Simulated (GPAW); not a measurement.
# Ge K ELNES/XANES of CsGeCl3 (R3m) from DFT

What does one-electron theory with a core hole give for the Ge K edge of CsGeCl3 (R3m)?

Calculated with GPAW 26.7.0; X-ray absorption from dipole matrix elements to empty bands, plane-wave PAW LDA.

Most raw output is cut from this account.

## 1. The starting structure

The structure is trigonal, space group R3m (No. 160). The conventional cell has a = 7.694 Å, b = 7.694 Å, c = 9.535 Å, α = 90.00°, β = 90.00°, γ = 120.00°. Nearest to Cs lie 12 Cl at 3.86 to 3.90 Å. Ge has 3 Cl at 2.37 Å nearest. Nearest to Cl lie 2 Ge at 2.37 to 3.10 Å and 4 Cs at 3.86 to 3.90 Å. Farther neighbours and most contacts between anions are not listed.

## 2. The field without a hole

A plain self-consistent run shows whether there is a gap, which decides the set-up of the core-hole run.

The input, scf.py:

```python
import numpy as np
from ase import Atoms
from ase.parallel import parprint, paropen
from gpaw import GPAW, PW, FermiDirac, Mixer, MixerDif, setup_paths
from gpaw.test import gen
setup_paths.insert(0, '.')
gen('Ge', name='nch1s', xcname='LDA', corehole=(1, 0, 0), write_xml=True)
from gpaw.mpi import world
world.barrier()

atoms = Atoms('CsGeCl3',
    cell=[[3.84681639, 2.22096048, 3.17830053],
     [-3.84681639, 2.22096048, 3.17830053],
     [0, -4.44192096, 3.17830053]],
    scaled_positions=[[0.99840335, 0.99840335, 0.99840335],
     [0.51553315, 0.51553315, 0.51553315],
     [0.94863817, 0.49671267, 0.49671267],
     [0.49671267, 0.94863817, 0.49671267],
     [0.49671267, 0.49671267, 0.94863817]],
    pbc=True)
atoms.calc = calc = GPAW(legacy_gpaw=True, mode=PW(430), xc='LDA', setups={1: 'nch1s'},
    kpts={'size': (5, 5, 5), 'gamma': True}, occupations=FermiDirac(0.05),
    charge=0, mixer=Mixer(0.1, 5, 50), maxiter=150,
    convergence={'density': 0.0001}, txt='scf.txt')
energy = atoms.get_potential_energy() + calc.get_reference_energy()
ef = calc.get_fermi_level()
out = dict(energy=energy, fermi=ef, forces=atoms.get_forces().tolist())
parprint(f'all-electron energy {energy:.4f} eV, Fermi level {ef:.4f} eV')
ev = np.array([[calc.get_eigenvalues(k, s) for k in range(len(calc.get_ibz_k_points()))] for s in range(calc.get_number_of_spins())])
out['homo'], out['lumo'], out['counts'] = ev[ev < ef].max(), ev[ev > ef].min(), sorted(set((ev < ef).sum((0, 2)).tolist()))
out['filled'] = (ev[:, 0] < ef).sum(1).tolist()
import json
with paropen('out.json', 'w') as f:
    json.dump(out, f)
```

Command:

```
OMP_NUM_THREADS=1 mpirun -n 4 gpaw python scf.py
```

Elapsed: 16 s, on 4 MPI ranks of Arm Neoverse V1, shared host; peak memory 0.2 GiB.

The mesh shows a gap of 2.69 eV, so the hole is first treated in a charged cell, without the excited electron.

## 3. Spectrum without a core hole, Ge atom 2

This cheap baseline ignores the attraction of the hole: it shows the absorber's empty states as they are in the ground state. The data set with a hole of occupation 0 only carries the core orbital.

The absorber has 3 Cl at 2.37 Å (pyramidal, site symmetry 3m).

The input, xas.py:

```python
import numpy as np
from ase import Atoms
from ase.parallel import parprint, paropen
from gpaw import GPAW, PW, FermiDirac, Mixer, MixerDif, setup_paths
from gpaw.test import gen
setup_paths.insert(0, '.')
gen('Ge', name='nch1s', xcname='LDA', corehole=(1, 0, 0), write_xml=True)
from gpaw.mpi import world
world.barrier()

atoms = Atoms('CsGeCl3',
    cell=[[3.84681639, 2.22096048, 3.17830053],
     [-3.84681639, 2.22096048, 3.17830053],
     [0, -4.44192096, 3.17830053]],
    scaled_positions=[[0.99840335, 0.99840335, 0.99840335],
     [0.51553315, 0.51553315, 0.51553315],
     [0.94863817, 0.49671267, 0.49671267],
     [0.49671267, 0.94863817, 0.49671267],
     [0.49671267, 0.49671267, 0.94863817]],
    pbc=True)
atoms.calc = calc = GPAW(legacy_gpaw=True, mode=PW(430), xc='LDA', setups={1: 'nch1s'},
    kpts={'size': (5, 5, 5), 'gamma': True}, occupations=FermiDirac(0.02),
    charge=0, mixer=Mixer(0.1, 5, 50), maxiter=150,
    convergence={'density': 0.0001}, txt='scf.txt')
energy = atoms.get_potential_energy() + calc.get_reference_energy()
ef = calc.get_fermi_level()
out = dict(energy=energy, fermi=ef, forces=atoms.get_forces().tolist())
parprint(f'all-electron energy {energy:.4f} eV, Fermi level {ef:.4f} eV')
ev = np.array([[calc.get_eigenvalues(k, s) for k in range(len(calc.get_ibz_k_points()))] for s in range(calc.get_number_of_spins())])
out['homo'], out['lumo'], out['counts'] = ev[ev < ef].max(), ev[ev > ef].min(), sorted(set((ev < ef).sum((0, 2)).tolist()))
out['filled'] = (ev[:, 0] < ef).sum(1).tolist()

from ase.units import Ha
from gpaw.xas import dipole_matrix_elements
nb = int(calc.get_number_of_electrons() / 2) + 100
top, nb = nb, nb + 8 + nb // 12
nscf = calc.fixed_density(kpts={'size': (4, 4, 4), 'gamma': True}, nbands=nb,
    convergence={'bands': top, 'eigenstates': 1e-5}, maxiter=60, txt='nscf.txt')
cell = atoms.cell.array
ops = [cell.T @ U.T @ np.linalg.inv(cell.T) for U in nscf.wfs.kd.symmetry.op_scc]
filled = [17]  # bands filled in the ground state, by spin
E = np.arange(-25, 34, 0.1)
fwhm = np.interp(E, [4, 25], [1.96, 3.5])
Y, X, zero, highest = 0, 0, 1e9, 1e9
for spin in range(nscf.get_number_of_spins()):
    wfs = nscf.wfs
    A = dipole_matrix_elements(wfs.setups[1])
    eps = np.zeros((wfs.kd.nibzkpts, nb))
    d = np.zeros((3, A.shape[1], wfs.kd.nibzkpts, nb), complex)
    for kpt in wfs.kpt_u:
        if kpt.s == spin and 1 in kpt.P_ani:
            eps[kpt.k] = kpt.eps_n * Ha
            d[:, :, kpt.k] = (kpt.weight * wfs.nspins / 2) ** 0.5 * np.inner(A, kpt.P_ani[1])
    world.sum(eps)
    world.sum(d)
    T = np.einsum('amkn,bmkn->abkn', d, d.conj()).real
    T = sum(np.einsum('ai,ijkn,bj->abkn', R, T, R) for R in ops) / len(ops)
    empty = np.ones_like(eps, bool) & (np.arange(nb) >= filled[spin])
    zero, highest = min(zero, eps[empty].min()), min(highest, eps[:, top - 1].min())
    lines = [(eps, T, empty)] if spin == 0 else lines + [(eps, T, empty)]
for eps, T, empty in lines:
    f = np.einsum('aakn->akn', T).reshape(3, -1)
    x = eps.ravel() - zero
    w = np.interp(x, E, fwhm) / 2.35482
    g = np.exp(-0.5 * ((E[:, None] - x) / w) ** 2) / (w * (2 * np.pi) ** 0.5)
    Y = Y + (f * empty.ravel()) @ g.T
    X = X + (f * ~empty.ravel()) @ g.T
out.update(E=E.round(2).tolist(), xas=Y.tolist(), xes=X.tolist(), zero=zero, valid=highest - zero, nk=len(eps), nb=nb)
for i in range(0, len(E), 10):
    parprint(f'{E[i]:7.2f}', *(f'{v:10.3e}' for v in Y[:, i]))
import json
with paropen('out.json', 'w') as f:
    json.dump(out, f)
```

Command:

```
OMP_NUM_THREADS=1 mpirun -n 4 gpaw python xas.py
```

Elapsed: 72 s, on 4 MPI ranks; peak memory 0.31 GiB; 4.8 min of CPU time.

The Ge K spectrum, Ge atom 2, no core hole (energy from the lowest empty level; intensity scaled to a mean of 1 over the first 20 eV; polarised curves are means over the symmetry-equivalent atoms):

| E (eV) | isotropic | ε ⊥ c | ε ∥ c |
| --- | --- | --- | --- |
| -2.0 | 0.02 | 0.02 | 0.02 |
| -1.4 | 0.12 | 0.12 | 0.12 |
| -0.8 | 0.44 | 0.45 | 0.41 |
| -0.2 | 1.03 | 1.06 | 0.97 |
| 0.4 | 1.73 | 1.77 | 1.63 |
| 1.0 | 2.36 | 2.41 | 2.26 |
| 1.6 | 2.78 | 2.83 | 2.69 |
| 2.2 | 2.78 | 2.82 | 2.69 |
| 2.8 | 2.42 | 2.47 | 2.32 |
| 3.4 | 1.94 | 1.99 | 1.82 |
| 4.0 | 1.38 | 1.43 | 1.27 |
| 4.6 | 0.85 | 0.88 | 0.78 |
| 5.2 | 0.51 | 0.54 | 0.47 |
| 5.8 | 0.40 | 0.43 | 0.36 |
| 6.4 | 0.43 | 0.46 | 0.36 |
| 7.0 | 0.49 | 0.53 | 0.41 |
| 7.6 | 0.56 | 0.59 | 0.49 |
| 8.2 | 0.59 | 0.60 | 0.58 |
| 8.8 | 0.59 | 0.55 | 0.66 |
| 9.4 | 0.57 | 0.49 | 0.72 |
| 10.0 | 0.55 | 0.45 | 0.74 |
| 10.6 | 0.57 | 0.48 | 0.75 |
| 11.2 | 0.62 | 0.55 | 0.75 |
| 11.8 | 0.68 | 0.65 | 0.73 |
| 12.4 | 0.73 | 0.74 | 0.71 |
| 13.0 | 0.77 | 0.80 | 0.69 |
| 13.6 | 0.79 | 0.84 | 0.70 |
| 14.2 | 0.81 | 0.87 | 0.71 |
| 14.8 | 0.83 | 0.88 | 0.73 |
| 15.4 | 0.83 | 0.88 | 0.74 |
| 16.0 | 0.81 | 0.85 | 0.74 |
| 16.6 | 0.79 | 0.81 | 0.75 |
| 17.2 | 0.78 | 0.78 | 0.78 |
| 17.8 | 0.78 | 0.76 | 0.82 |
| 18.4 | 0.78 | 0.76 | 0.84 |
| 19.0 | 0.78 | 0.75 | 0.83 |
| 19.6 | 0.76 | 0.74 | 0.79 |
| 20.2 | 0.73 | 0.72 | 0.74 |
| 20.8 | 0.71 | 0.72 | 0.69 |
| 21.4 | 0.70 | 0.72 | 0.66 |
| 22.0 | 0.70 | 0.72 | 0.65 |
| 22.6 | 0.69 | 0.71 | 0.65 |
| 23.2 | 0.67 | 0.69 | 0.64 |
| 23.8 | 0.64 | 0.65 | 0.63 |
| 24.4 | 0.61 | 0.62 | 0.60 |
| 25.0 | 0.58 | 0.58 | 0.58 |
| 25.6 | 0.56 | 0.56 | 0.58 |
| 26.2 | 0.56 | 0.54 | 0.59 |
| 26.8 | 0.57 | 0.54 | 0.61 |
| 27.4 | 0.59 | 0.56 | 0.65 |
| 28.0 | 0.63 | 0.60 | 0.69 |
| 28.6 | 0.68 | 0.66 | 0.73 |
| 29.2 | 0.73 | 0.71 | 0.76 |
| 29.8 | 0.76 | 0.75 | 0.78 |
| 30.4 | 0.78 | 0.77 | 0.78 |
| 31.0 | 0.77 | 0.77 | 0.78 |
| 31.6 | 0.76 | 0.75 | 0.78 |

Main maxima below 30 eV (height): 1.8 eV (2.83) and 15.2 eV (0.83). A K edge sees empty p states on the absorber.

The same matrix elements for filled bands give the Ge K emission of Ge atom 2 (ground-state approximation; energy from the lowest empty level, largest value 1):

| E (eV) | emission |
| --- | --- |
| -24.00 | 0.00 |
| -23.25 | 0.00 |
| -22.50 | 0.00 |
| -21.75 | 0.00 |
| -21.00 | 0.00 |
| -20.25 | 0.00 |
| -19.50 | 0.00 |
| -18.75 | 0.01 |
| -18.00 | 0.04 |
| -17.25 | 0.08 |
| -16.50 | 0.08 |
| -15.75 | 0.04 |
| -15.00 | 0.01 |
| -14.25 | 0.00 |
| -13.50 | 0.00 |
| -12.75 | 0.00 |
| -12.00 | 0.00 |
| -11.25 | 0.01 |
| -10.50 | 0.03 |
| -9.75 | 0.04 |
| -9.00 | 0.04 |
| -8.25 | 0.14 |
| -7.50 | 0.49 |
| -6.75 | 0.92 |
| -6.00 | 0.95 |
| -5.25 | 0.62 |
| -4.50 | 0.39 |
| -3.75 | 0.37 |
| -3.00 | 0.35 |
| -2.25 | 0.21 |
| -1.50 | 0.08 |
| -0.75 | 0.02 |
| 0.00 | 0.00 |
| 0.75 | 0.00 |
| 1.50 | 0.00 |
| 2.25 | 0.00 |
| 3.00 | 0.00 |

Emission maxima: -16.8 eV (0.08) and -6.4 eV (1.00).

## 4. Reference energy of the supercell

The photon energy needs a difference of total energies, so the cell and mesh of the coming hole run are first run without a hole.

Changes to scf.py since step 2:

```diff
@@ -10,14 +10,19 @@
 
-atoms = Atoms('CsGeCl3',
-    cell=[[3.84681639, 2.22096048, 3.17830053],
-     [-3.84681639, 2.22096048, 3.17830053],
-     [0, -4.44192096, 3.17830053]],
-    scaled_positions=[[0.99840335, 0.99840335, 0.99840335],
-     [0.51553315, 0.51553315, 0.51553315],
-     [0.94863817, 0.49671267, 0.49671267],
-     [0.49671267, 0.94863817, 0.49671267],
-     [0.49671267, 0.49671267, 0.94863817]],
+atoms = Atoms('Cs2Ge2Cl6',
+    cell=[[-7.69363278, 0, 0],
+     [3.84681639, -6.66288144, 0],
+     [3.84681639, -2.22096048, 6.35660107]],
+    scaled_positions=[[0.49920168, 0.50079832, 0.49760502],
+     [0.99920168, 0.00079833, 0.99760502],
+     [0.25776657, 0.74223343, 0.77329972],
+     [0.75776657, 0.24223343, 0.27329972],
+     [0.02239359, 0.52568092, 0.97103176],
+     [0.52239358, 0.02568091, 0.47103176],
+     [0.47431908, 0.52568092, 0.97103176],
+     [0.97431908, 0.02568091, 0.47103176],
+     [0.47431908, 0.97760642, 0.97103176],
+     [0.97431908, 0.47760642, 0.47103176]],
     pbc=True)
-atoms.calc = calc = GPAW(legacy_gpaw=True, mode=PW(430), xc='LDA', setups={1: 'nch1s'},
-    kpts={'size': (5, 5, 5), 'gamma': True}, occupations=FermiDirac(0.05),
+atoms.calc = calc = GPAW(legacy_gpaw=True, mode=PW(430), xc='LDA', setups={2: 'nch1s'},
+    kpts={'size': (3, 3, 3), 'gamma': True}, occupations=FermiDirac(0.02),
     charge=0, mixer=Mixer(0.1, 5, 50), maxiter=150,
```

Command:

```
OMP_NUM_THREADS=1 mpirun -n 4 gpaw python scf.py
```

Run time: 24 s. Hardware: 4 MPI ranks; peak memory 0.24 GiB; 94 s of CPU time.

Reference energy: -612457.998 eV with the cores included.

## 5. Spectrum with FCH, Ge atom 2

The holes are 7.7 Å apart. In GPAW the data set carries the hole's charge, so charge=0 means a charged cell and charge=-1 a neutral one. The excited electron is left out and a uniform background balances the charge. After the field has converged, empty bands are computed with the density fixed and the dipole matrix elements are summed.

Changes to xas.py since step 3:

```diff
@@ -6,3 +6,3 @@
 setup_paths.insert(0, '.')
-gen('Ge', name='nch1s', xcname='LDA', corehole=(1, 0, 0), write_xml=True)
+gen('Ge', name='fch1s', xcname='LDA', corehole=(1, 0, 1), write_xml=True)
 from gpaw.mpi import world
@@ -10,14 +10,19 @@
 
-atoms = Atoms('CsGeCl3',
-    cell=[[3.84681639, 2.22096048, 3.17830053],
-     [-3.84681639, 2.22096048, 3.17830053],
-     [0, -4.44192096, 3.17830053]],
-    scaled_positions=[[0.99840335, 0.99840335, 0.99840335],
-     [0.51553315, 0.51553315, 0.51553315],
-     [0.94863817, 0.49671267, 0.49671267],
-     [0.49671267, 0.94863817, 0.49671267],
-     [0.49671267, 0.49671267, 0.94863817]],
+atoms = Atoms('Cs2Ge2Cl6',
+    cell=[[-7.69363278, 0, 0],
+     [3.84681639, -6.66288144, 0],
+     [3.84681639, -2.22096048, 6.35660107]],
+    scaled_positions=[[0.49920168, 0.50079832, 0.49760502],
+     [0.99920168, 0.00079833, 0.99760502],
+     [0.25776657, 0.74223343, 0.77329972],
+     [0.75776657, 0.24223343, 0.27329972],
+     [0.02239359, 0.52568092, 0.97103176],
+     [0.52239358, 0.02568091, 0.47103176],
+     [0.47431908, 0.52568092, 0.97103176],
+     [0.97431908, 0.02568091, 0.47103176],
+     [0.47431908, 0.97760642, 0.97103176],
+     [0.97431908, 0.47760642, 0.47103176]],
     pbc=True)
-atoms.calc = calc = GPAW(legacy_gpaw=True, mode=PW(430), xc='LDA', setups={1: 'nch1s'},
-    kpts={'size': (5, 5, 5), 'gamma': True}, occupations=FermiDirac(0.02),
+atoms.calc = calc = GPAW(legacy_gpaw=True, mode=PW(430), xc='LDA', setups={2: 'fch1s'},
+    kpts={'size': (3, 3, 3), 'gamma': True}, occupations=FermiDirac(0.02),
     charge=0, mixer=Mixer(0.1, 5, 50), maxiter=150,
@@ -34,5 +39,5 @@
 from gpaw.xas import dipole_matrix_elements
-nb = int(calc.get_number_of_electrons() / 2) + 100
+nb = int(calc.get_number_of_electrons() / 2) + 196
 top, nb = nb, nb + 8 + nb // 12
-nscf = calc.fixed_density(kpts={'size': (4, 4, 4), 'gamma': True}, nbands=nb,
+nscf = calc.fixed_density(kpts={'size': (3, 3, 3), 'gamma': True}, nbands=nb,
     convergence={'bands': top, 'eigenstates': 1e-5}, maxiter=60, txt='nscf.txt')
@@ -40,4 +45,4 @@
 ops = [cell.T @ U.T @ np.linalg.inv(cell.T) for U in nscf.wfs.kd.symmetry.op_scc]
-filled = [17]  # bands filled in the ground state, by spin
-E = np.arange(-25, 34, 0.1)
+filled = [34]  # bands filled in the ground state, by spin
+E = np.arange(-6, 34, 0.1)
 fwhm = np.interp(E, [4, 25], [1.96, 3.5])
@@ -46,3 +51,3 @@
     wfs = nscf.wfs
-    A = dipole_matrix_elements(wfs.setups[1])
+    A = dipole_matrix_elements(wfs.setups[2])
     eps = np.zeros((wfs.kd.nibzkpts, nb))
@@ -50,5 +55,5 @@
     for kpt in wfs.kpt_u:
-        if kpt.s == spin and 1 in kpt.P_ani:
+        if kpt.s == spin and 2 in kpt.P_ani:
             eps[kpt.k] = kpt.eps_n * Ha
-            d[:, :, kpt.k] = (kpt.weight * wfs.nspins / 2) ** 0.5 * np.inner(A, kpt.P_ani[1])
+            d[:, :, kpt.k] = (kpt.weight * wfs.nspins / 2) ** 0.5 * np.inner(A, kpt.P_ani[2])
     world.sum(eps)
```

Command:

```
OMP_NUM_THREADS=1 mpirun -n 4 gpaw python xas.py
```

Run time: 3.4 min. Hardware: 4 MPI ranks; peak memory 0.39 GiB; 13 min of CPU time.

The Ge K spectrum, Ge atom 2, full core hole (charged cell) (energy from the lowest empty level; intensity scaled to a mean of 1 over the first 20 eV; polarised curves are means over the symmetry-equivalent atoms):

| E (eV) | isotropic | ε ⊥ c | ε ∥ c |
| --- | --- | --- | --- |
| -2.0 | 0.05 | 0.05 | 0.05 |
| -1.0 | 0.83 | 0.85 | 0.79 |
| 0.0 | 3.67 | 3.77 | 3.46 |
| 1.0 | 4.67 | 4.84 | 4.33 |
| 2.0 | 1.89 | 1.96 | 1.75 |
| 3.0 | 1.00 | 1.01 | 0.99 |
| 4.0 | 0.87 | 0.89 | 0.82 |
| 5.0 | 0.43 | 0.44 | 0.40 |
| 6.0 | 0.29 | 0.30 | 0.28 |
| 7.0 | 0.31 | 0.32 | 0.27 |
| 8.0 | 0.45 | 0.47 | 0.40 |
| 9.0 | 0.56 | 0.54 | 0.58 |
| 10.0 | 0.57 | 0.48 | 0.74 |
| 11.0 | 0.59 | 0.49 | 0.80 |
| 12.0 | 0.64 | 0.60 | 0.70 |
| 13.0 | 0.70 | 0.74 | 0.63 |
| 14.0 | 0.81 | 0.87 | 0.69 |
| 15.0 | 0.90 | 0.97 | 0.78 |
| 16.0 | 0.90 | 0.94 | 0.81 |
| 17.0 | 0.78 | 0.79 | 0.77 |
| 18.0 | 0.70 | 0.68 | 0.75 |
| 19.0 | 0.71 | 0.68 | 0.78 |
| 20.0 | 0.74 | 0.73 | 0.77 |
| 21.0 | 0.75 | 0.75 | 0.73 |
| 22.0 | 0.72 | 0.73 | 0.69 |
| 23.0 | 0.66 | 0.67 | 0.64 |
| 24.0 | 0.61 | 0.62 | 0.60 |
| 25.0 | 0.59 | 0.60 | 0.58 |
| 26.0 | 0.58 | 0.58 | 0.59 |
| 27.0 | 0.58 | 0.56 | 0.62 |
| 28.0 | 0.61 | 0.57 | 0.68 |
| 29.0 | 0.67 | 0.64 | 0.75 |
| 30.0 | 0.75 | 0.73 | 0.79 |
| 31.0 | 0.79 | 0.79 | 0.80 |
| 32.0 | 0.77 | 0.77 | 0.78 |

Main maxima below 30 eV (height): 0.6 eV (4.92) and 15.4 eV (0.92). 

## 6. What the core hole does

Both curves are counted from their own zero, so only the shift of weight within the empty states shows.

| E (eV) | no hole | FCH |
| --- | --- | --- |
| -2.0 | 0.02 | 0.05 |
| -1.0 | 0.30 | 0.83 |
| 0.0 | 1.26 | 3.67 |
| 1.0 | 2.36 | 4.67 |
| 2.0 | 2.83 | 1.89 |
| 3.0 | 2.27 | 1.00 |
| 4.0 | 1.38 | 0.87 |
| 5.0 | 0.60 | 0.43 |
| 6.0 | 0.40 | 0.29 |
| 7.0 | 0.49 | 0.31 |
| 8.0 | 0.59 | 0.45 |
| 9.0 | 0.58 | 0.56 |
| 10.0 | 0.55 | 0.57 |
| 11.0 | 0.60 | 0.59 |
| 12.0 | 0.70 | 0.64 |
| 13.0 | 0.77 | 0.70 |
| 14.0 | 0.81 | 0.81 |
| 15.0 | 0.83 | 0.90 |
| 16.0 | 0.81 | 0.90 |
| 17.0 | 0.78 | 0.78 |
| 18.0 | 0.78 | 0.70 |
| 19.0 | 0.78 | 0.71 |
| 20.0 | 0.74 | 0.74 |
| 21.0 | 0.71 | 0.75 |
| 22.0 | 0.70 | 0.72 |
| 23.0 | 0.68 | 0.66 |
| 24.0 | 0.63 | 0.61 |
| 25.0 | 0.58 | 0.59 |
| 26.0 | 0.56 | 0.58 |
| 27.0 | 0.57 | 0.58 |
| 28.0 | 0.63 | 0.61 |
| 29.0 | 0.71 | 0.67 |
| 30.0 | 0.77 | 0.75 |
| 31.0 | 0.77 | 0.79 |

With each curve scaled to its own mean, the area from −2 to 6 eV with the hole is 13.5 against 11.2, and the centre of weight from −1 to 20 eV moves by -1.0 eV: the hole pulls the absorber's empty states down.

## 7. Results

| Property | Result |
| --- | --- |
| absorber and edge | Ge K, atom 2 of the ground-state input (counted from 1) |
| surroundings | 3 Cl at 2.37 Å (pyramidal, site symmetry 3m) |
| highest intensity below 24 eV | 0.6 eV above the zero, height 4.92 |

**Reading.** The Ge K edge of atom 2, with 3 Cl at 2.37 Å (pyramidal, site symmetry 3m), has its highest intensity of the first 24 eV at 0.6 eV above the zero, 4.9 times the mean level of the first 20 eV (Gaussian full width 1.96 eV up to 4 eV, rising linearly to 3.5 eV at 25 eV). With each curve scaled to its own mean, the area from −2 to 6 eV with the hole is 13.5 against 11.2, and the centre of weight from −1 to 20 eV moves by -1.0 eV: the hole pulls the absorber's empty states down. At the Ge K edge of atom 2 polarisation matters most near 0.8 eV, where the curves differ by 0.5 on this scale. The script folds with a Gaussian, whereas the core hole's own line is a Lorentzian, so the onset is too steep and the first peak too high. The mesh is coarse (0.33 Å⁻¹ between points), so small maxima may be mesh ripples. Lifetime broadening is put in by hand, and intensities beyond about 20 eV depend on it and on the partial waves; weight that the partial waves miss at high energy is lost. The structure is a computed Materials Project entry and may be a hypothetical form.

[Logs are printed without paths, hosts, clocks, repeated set-up lines and the standing remarks that a program may print on its own settings, such as how far it seeks lower states.]

[Hosts, paths, dates, database ids (printed as entryN), source tags and the programs' standing remarks are cut or masked in the printed files.]

[Lists of maxima count a maximum above −3 eV only where it reaches 4 % of the highest in the window and stands out from its surroundings by 2 % of it (1.5 % where it reaches 55 %); shoulders and weaker maxima are passed over, and of the rest the first, up to two pre-edge ones and the few strongest are named.]
